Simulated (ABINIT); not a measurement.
Two runs on TaAgO3 (Pm-3m).

```
Ta Ag O
1.0
     3.99937    0.00000    0.00000
     0.00000    3.99937    0.00000
     0.00000    0.00000    3.99937
Ta Ag O
1 1 3
Cartesian
  0.0000 0.0000 0.0000
  1.9997 1.9997 1.9997
  0.0000 0.0000 1.9997
  0.0000 1.9997 0.0000
  1.9997 0.0000 0.0000
```

The cell and positions are those that the Materials Project relaxed with its own functionals (PBE, PBE+U or r2SCAN), kept fixed. Spin-orbit coupling is left out unless a run names it.

The first (ABINIT, G0W0 on PBEsol, norm-conserving files, 2×2×2 mesh, 67 bands, screening to 106.1 eV, Godby-Needs plasmon pole) moved the gap on the mesh from 1.59 eV to 2.27 eV.

**Question.** What gap does the second give (ABINIT, evGW on PBEsol, norm-conserving files, 2×2×2 mesh, 67 bands, screening to 106.1 eV, Godby-Needs plasmon pole, carried to self-consistency)?

2.78 eV, that is +0.51 eV from the first. Updating W too weakens the screening and widens the gap further.

The 2×2×2 mesh is coarse for this cell, which bears on the long-range parts of exchange and screening.

This is the ideal cubic cell; many perovskites, halides above all, are cubic only on average, and local tilts or off-centring can widen the gap.

Wall times in the study that this comes from, which may hold more runs than are used here (ABINIT, PBEsol, TaAgO3, 5 atoms, cutoff 37 Ha), all on 4 MPI ranks of Arm Neoverse V2, shared host:

| run | k-mesh | bands | screening cutoff | frequencies | runs | wall time |
| --- | --- | --- | --- | --- | --- | --- |
| SCF | 6×6×6 | – | – | – | 1 | 37 s |
| states at fixed density | 2×2×2 | 73 | – | – | 1 | 9.9 s |
| screening | 2×2×2 | 67 | 3.9 Ha | plasmon pole | 1 | 7.4 s |
| G0W0 self-energy | 2×2×2 | 67 | 3.9 Ha | plasmon pole | 1 | 5.5 s |
| screening, one cycle | 2×2×2 | 67 | 3.9 Ha | plasmon pole | 6 | 3.9 to 6.6 s each |
| evGW self-energy, one cycle | 2×2×2 | 67 | 3.9 Ha | plasmon pole | 3 | 17 s each |

Each time is that of one step. Some steps read the files of earlier runs, which need not all be listed here.

[Paths, hosts, dates, memory and timing lines, banners, echoed tables and standing remarks are left out of the program output.]

[Logs are printed without paths, hosts, clocks, repeated set-up lines and the standing remarks that a program may print on its own settings, such as how far it seeks lower states.]

[Runs of the session that timed out or met a known fault of the program may be left out.]

[Hosts, paths, dates, database ids (printed as entryN), source tags and the programs' standing remarks are cut or masked in the printed files.]

[G0W0 gaps are taken among the corrected bands and points alone; a level outside them can change the order at an edge.]

[Where the unnamed code stands beside ABINIT at settings called matched, ABINIT's density can come from a denser mesh and the files from another edition; pairs whose starting gaps differed by over 0.03 eV were left out, so agreement reads better than it is.]
